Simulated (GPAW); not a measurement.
**How little is enough? Convergence of the optics of GaAs**

Numerical settings are varied one series at a time, to find where the response of GaAs stops changing and what that costs.

Calculated with GPAW 26.7.0; DFT, PBE, plane-wave PAW (GPAW data sets), scalar-relativistic, RPA, optical limit.

Most raw output is cut from this account.

## Step 1: Set-up

It takes space group F-43m (No. 216, cubic). Conventional cell: a = 5.654 Å, b = 5.654 Å, c = 5.654 Å, α = 90.00°, β = 90.00°, γ = 90.00°. Nearest to As lie 4 Ga at 2.45 Å. Ga has 4 As at 2.45 Å nearest. Farther neighbours are not listed.

## Step 2: Ground state

First the ground state: is it a metal or has it a gap?

Contents of gs.py:

```python
from ase import Atoms
from ase.dft.bandgap import bandgap
from gpaw import GPAW, PW, FermiDirac

atoms = Atoms(['As', 'Ga'],
              cell=[[0.000000000000, 2.826850000000, 2.826850000000],
                    [2.826850000000, 0.000000000000, 2.826850000000],
                    [2.826850000000, 2.826850000000, 0.000000000000]],
              scaled_positions=[[0.750000000000, 0.750000000000, 0.750000000000],
                                [0.000000000000, 0.000000000000, 0.000000000000]],
              pbc=[True, True, True])
atoms.calc = GPAW(mode=PW(500), xc='PBE', kpts={'size': (7, 7, 7), 'gamma': True},
                  occupations=FermiDirac(0.05), maxiter=150, txt='gs.txt')
print('energy (eV)', atoms.get_potential_energy())
print('Fermi level (eV)', atoms.calc.get_fermi_level())
print('valence electrons', atoms.calc.get_number_of_electrons())
print('gap (eV)', bandgap(atoms.calc, output=None)[0])
print('direct gap (eV)', bandgap(atoms.calc, direct=True, output=None)[0])
atoms.calc.write('gs.gpw')
```

Started as:

```sh
$ OMP_NUM_THREADS=1 python gs.py
```

Run time: 5 s. Hardware: 1 thread of Arm Neoverse V1, shared host; peak memory 0.13 GiB.

There is a gap, 0.59 eV on this mesh (points off the mesh can give less), so no carriers' term is needed.

## Step 3: Bands for the response

The response needs many more empty bands than the density does.

Contents of nscf.py:

```python
from ase.dft.bandgap import bandgap
from gpaw import GPAW, FermiDirac

calc = GPAW('gs.gpw').fixed_density(kpts={'size': (11, 11, 11), 'gamma': True}, nbands=47, convergence={'bands': 41},
                                    occupations=FermiDirac(0.001), txt='nscf.txt')
print('gap (eV)', bandgap(calc, output=None)[0])
print('direct gap (eV)', bandgap(calc, direct=True, output=None)[0])
print('top band over the Fermi level (eV)', min(calc.get_eigenvalues(kpt=k)[40] for k in range(len(calc.get_ibz_k_points()))) - calc.get_fermi_level())
calc.write('full.gpw', mode='all')
```

Started as:

```sh
$ OMP_NUM_THREADS=1 python nscf.py
```

Elapsed: 82 s, on 1 thread; peak memory 0.2 GiB.

## Step 4: Dielectric function, RPA

Local fields let the induced charge screen the field inside the cell, which as a rule lowers ε, most along directions where the density is uneven.

Contents of df.py:

```python
from gpaw.response.df import DielectricFunction

df = DielectricFunction('full.gpw', frequencies={'type': 'nonlinear', 'domega0': 0.03, 'omega2': 8},
                        ecut=60,
                        eta=0.15,
                        nbands=41,
                        txt='df.txt')
for direction in ['x']:
    df.get_dielectric_function(xc='RPA', direction=direction, filename=f'df_{direction}.csv')
```

Started as:

```sh
$ OMP_NUM_THREADS=1 python df.py
```

Elapsed: 8 s, on 1 thread; peak memory 0.27 GiB.

The Im ε, E ∥ x has structure finer than the step of the table below, so its rows give means over 0.5 eV, whole bins alone (the curve runs from 0 to 15.0 eV). Peaks (eV: height): 0.59: 7.72, 2.17: 15.5, 4.20: 23.9, 5.03: 17.0.

Sum at mesh points, not converged in k; values under the direct gap are tails of Lorentzian lines. Table of Im ε, E ∥ x by photon energy; means over each step:

photon energy (eV), Im ε, E ∥ x and a bar:
```
      0.5        4.6 #######
      1.0        1.8 ##
      1.5        3.8 ######
      2.0        9.2 ##############
      2.5        9.3 ###############
      3.0       10.2 ################
      3.5        9.9 ###############
      4.0       18.8 ##############################
      4.5       12.8 ####################
      5.0       14.6 #######################
      5.5        8.8 ##############
      6.0        6.3 ##########
      6.5        5.1 ########
      7.0        4.9 #######
      7.5        3.0 ####
      8.0        2.6 ####
      8.5        2.0 ###
      9.0        2.0 ###
      9.5        1.9 ###
     10.0        1.4 ##
     10.5        1.2 #
     11.0        1.1 #
     11.5        0.9 #
     12.0        0.7 #
     12.5        0.6 
     13.0        0.5 
     13.5        0.5 
     14.0        0.4 
     14.5        0.4
```

## Step 5: K-mesh of the sum at mesh points

A plain sum over mesh points converges slowly, because sharp features of the joint density of states are sampled at few places.

Changes to df.py since step 4:

```diff
@@ -5,3 +5,3 @@
                         eta=0.15,
-                        nbands=41,
+                        nbands=28,
                         txt='df.txt')
```

Each run of this series follows a band step on its own mesh, and only the first axis is run.

```csv
k-mesh of the sum at mesh points,"electronic dielectric constant ε∞, mean over x, y and z (by symmetry where fewer were run)",against the last (%),curve against the last (%),time,memory (GiB)
4×4×4,94.25,+496.22,151.3,10 s,0.26
6×6×6,37.46,+136.99,60.1,16 s,0.26
7×7×7,27.96,+76.87,41.4,19 s,0.26
11×11×11,15.81,+0.00,0.0,90 s,0.27
```

The curve's departure is the area between Im ε of a run and of the last, over the area under the last, as far as both reach. Times are for 1 thread of Arm Neoverse V1, shared host, the bands' step included.

The Im ε has structure finer than the step of the table below, so its rows give means over 0.5 eV, whole bins alone (the curve runs from 0 to 15.0 eV). Peaks (eV: height): 4×4×4 0.59: 150, 2.21: 93.8, 4.33: 51.4; 7×7×7 0.59: 29.1, 2.17: 29.0, 4.24: 25.4, 6.12: 10.6; 11×11×11 0.59: 7.72, 2.17: 15.5, 4.20: 23.9, 5.03: 17.0.

The runs together. Table of Im ε by photon energy; means over each step:

```csv
photon energy (eV),4×4×4,7×7×7,11×11×11
0.5,87.3,17.2,4.60
1.0,25.9,5.18,1.83
1.5,8.23,3.45,3.82
2.0,43.0,19.5,9.20
2.5,32.6,10.3,9.28
3.0,5.70,7.62,10.2
3.5,10.2,13.8,9.88
4.0,29.6,21.3,18.8
4.5,28.7,14.1,12.8
5.0,9.57,7.31,14.6
5.5,10.7,7.68,8.77
6.0,6.29,9.15,6.35
6.5,1.68,6.93,5.14
7.0,1.95,4.54,4.93
7.5,0.990,3.35,3.00
8.0,2.18,2.45,2.56
8.5,2.07,1.34,2.03
9.0,2.27,1.52,1.98
9.5,3.18,2.22,1.94
10.0,3.56,1.92,1.36
10.5,1.74,1.22,1.19
11.0,0.734,0.959,1.11
11.5,0.679,0.651,0.882
12.0,0.343,0.856,0.727
12.5,0.397,0.680,0.619
13.0,0.682,0.514,0.525
13.5,0.460,0.504,0.462
14.0,0.683,0.462,0.446
14.5,0.548,0.391,0.396
```

The last two runs still differ by 76.9 %, so the k-mesh of the sum at mesh points isn't converged to 1 % within this series. The curve still moves by 41 % between the last two runs.

## Step 6: Number of bands

Each empty band adds transitions at higher energy and a little to the static response.

Changes to df.py since step 5:

```diff
@@ -5,3 +5,3 @@
                         eta=0.15,
-                        nbands=28,
+                        nbands=7,
                         txt='df.txt')
```

The other runs of the series differ from it in this setting alone.

```csv
number of bands,"electronic dielectric constant ε∞, mean over x, y and z (by symmetry where fewer were run)",against the last (%),time,memory (GiB)
7 bands,15.52,-1.82,86 s,0.25
10 bands,15.7,-0.69,86 s,0.25
15 bands,15.74,-0.44,87 s,0.26
26 bands,15.78,-0.16,88 s,0.27
41 bands,15.81,+0.00,90 s,0.27
```

Times are for 1 thread of Arm Neoverse V1, shared host, the bands' step included.

The runs together. Table of Im ε by photon energy; read off at these points:

```csv
photon energy (eV),7 bands,15 bands,41 bands
0.00,0,0,0
0.10,0.354,0.355,0.356
0.20,0.813,0.815,0.816
0.30,1.56,1.56,1.56
0.40,3.00,3.01,3.02
0.50,5.78,5.80,5.80
0.59,7.68,7.69,7.70
0.60,7.58,7.60,7.60
0.70,5.12,5.13,5.13
0.80,2.87,2.88,2.88
0.90,1.86,1.86,1.87
1.00,1.45,1.46,1.46
1.10,1.34,1.35,1.36
1.20,1.44,1.45,1.46
1.30,1.78,1.79,1.80
1.40,2.54,2.56,2.57
1.50,4.07,4.09,4.11
1.60,5.59,5.62,5.65
1.70,4.97,4.99,5.01
1.80,4.35,4.37,4.40
1.90,5.19,5.23,5.26
2.00,8.02,8.08,8.14
2.10,13.0,13.1,13.2
2.17,15.3,15.4,15.5
2.20,15.1,15.2,15.2
2.30,11.3,11.3,11.3
2.40,8.25,8.27,8.30
2.50,8.06,8.09,8.13
2.60,8.87,8.91,8.96
2.70,9.29,9.33,9.39
2.80,9.57,9.61,9.68
2.90,9.69,9.73,9.80
3.00,10.1,10.1,10.2
3.10,10.5,10.6,10.6
3.14,10.6,10.6,10.7
3.20,10.5,10.5,10.6
3.30,9.97,10.0,10.1
3.40,8.82,8.87,8.94
3.50,8.64,8.72,8.81
3.60,9.68,9.80,9.92
3.70,11.2,11.4,11.5
3.80,12.8,13.0,13.2
3.90,15.0,15.4,15.6
4.00,18.2,18.6,19.0
4.10,21.6,22.2,22.5
4.20,23.3,23.6,23.9
4.30,19.6,19.6,19.6
4.40,13.6,13.5,13.6
4.50,10.3,10.3,10.4
4.60,9.42,9.50,9.62
```

From 10 bands on, the result stays within 1 % of the last run, at 95 % of its time.

## Step 7: Local-field cutoff

This series holds local fields. The dielectric matrix grows with this cutoff, and its cost grows faster.

Contents of df.py:

```python
from gpaw.response.df import DielectricFunction

df = DielectricFunction('full.gpw', frequencies={'type': 'nonlinear', 'domega0': 0.03, 'omega2': 8},
                        ecut=10,
                        eta=0.15,
                        nbands=41,
                        txt='df.txt')
for direction in ['x']:
    df.get_dielectric_function(xc='RPA', direction=direction, filename=f'df_{direction}.csv')
```

The other runs of the series differ from it in this setting alone.

```csv
local-field cutoff,"electronic dielectric constant ε∞, mean over x, y and z (by symmetry where fewer were run)",against the last (%),curve against the last (%),time,memory (GiB)
10 eV,17.2,+8.97,13.1,89 s,0.2
20 eV,16.5,+4.56,7.2,89 s,0.2
40 eV,16.2,+2.63,4.1,90 s,0.21
60 eV,15.81,+0.17,0.3,90 s,0.27
100 eV,15.78,+0.01,0.0,92 s,0.48
150 eV,15.78,+0.00,0.0,99 s,0.82
```

Times are for 1 thread of Arm Neoverse V1, shared host, the bands' step included.

The Im ε has structure finer than the step of the table below, so its rows give means over 0.5 eV, whole bins alone (the curve runs from 0 to 15.0 eV). Peaks (eV: height): 10 eV 0.59: 7.80, 2.17: 16.9, 4.11: 28.4, 4.93: 19.2; 60 eV 0.59: 7.72, 2.17: 15.5, 4.20: 23.9, 5.03: 17.0; 150 eV 0.59: 7.72, 2.17: 15.5, 4.20: 23.8, 5.03: 16.9.

The runs together. Table of Im ε by photon energy; means over each step:

```csv
photon energy (eV),10 eV,60 eV,150 eV
0.5,4.66,4.60,4.60
1.0,1.90,1.83,1.82
1.5,4.11,3.82,3.81
2.0,10.1,9.20,9.16
2.5,10.2,9.28,9.25
3.0,11.7,10.2,10.1
3.5,12.0,9.88,9.83
4.0,23.6,18.8,18.7
4.5,14.4,12.8,12.8
5.0,16.4,14.6,14.6
5.5,9.39,8.77,8.78
6.0,6.69,6.35,6.36
6.5,5.72,5.14,5.14
7.0,4.81,4.93,4.95
7.5,2.90,3.00,3.01
8.0,2.66,2.56,2.56
8.5,2.18,2.03,2.03
9.0,2.03,1.98,1.99
9.5,1.77,1.94,1.94
10.0,1.23,1.36,1.36
10.5,1.14,1.19,1.19
11.0,0.954,1.11,1.12
11.5,0.757,0.882,0.883
12.0,0.624,0.727,0.728
12.5,0.552,0.619,0.620
13.0,0.502,0.525,0.525
13.5,0.438,0.462,0.462
14.0,0.417,0.446,0.447
14.5,0.344,0.396,0.397
```

From 60 eV on, the result stays within 1 % of the last run, at 91 % of its time. The whole curve is within 5 % from 40 eV on. The first run holds no local fields at all, since the cutoff lies under the shortest reciprocal vector.

## Step 8: Results

```
k-mesh of the sum at mesh points : not converged (15.81, 90 s)
number of bands                  : 10 bands (15.70, 86 s)
local-field cutoff               : 60 eV (15.81, 90 s)
```

Settings that hold the static response within 1 %: local-field cutoff: 60 eV; number of bands: 10 bands. Not converged here: k-mesh of the sum at mesh points. The static response is most sensitive to the k-mesh of the sum at mesh points, where the cheapest run is off by 496.2 %. For the whole curve within 5 %: local-field cutoff: 40 eV. Converging each setting alone doesn't prove that they hold together. Convergence concerns the numerics only. Excitons and phonon-assisted transitions are missing; PBE gaps are as a rule too small, which pulls the onset down and ε∞ up. In the base run the sum runs over mesh points 0.17 Å⁻¹ apart with no interpolation, so peaks are partly noise of the mesh; over so small a direct gap single mesh points weigh heavily, so ε∞, n and their changes from run to run can be far off.

[Machine, clock and banner lines and Python warnings are left out of the logs.]

[Logs are printed without paths, hosts, clocks, repeated set-up lines and the standing remarks that a program may print on its own settings, such as how far it seeks lower states.]

[Hosts, paths, dates, database ids (printed as entryN), source tags and the programs' standing remarks are cut or masked in the printed files.]
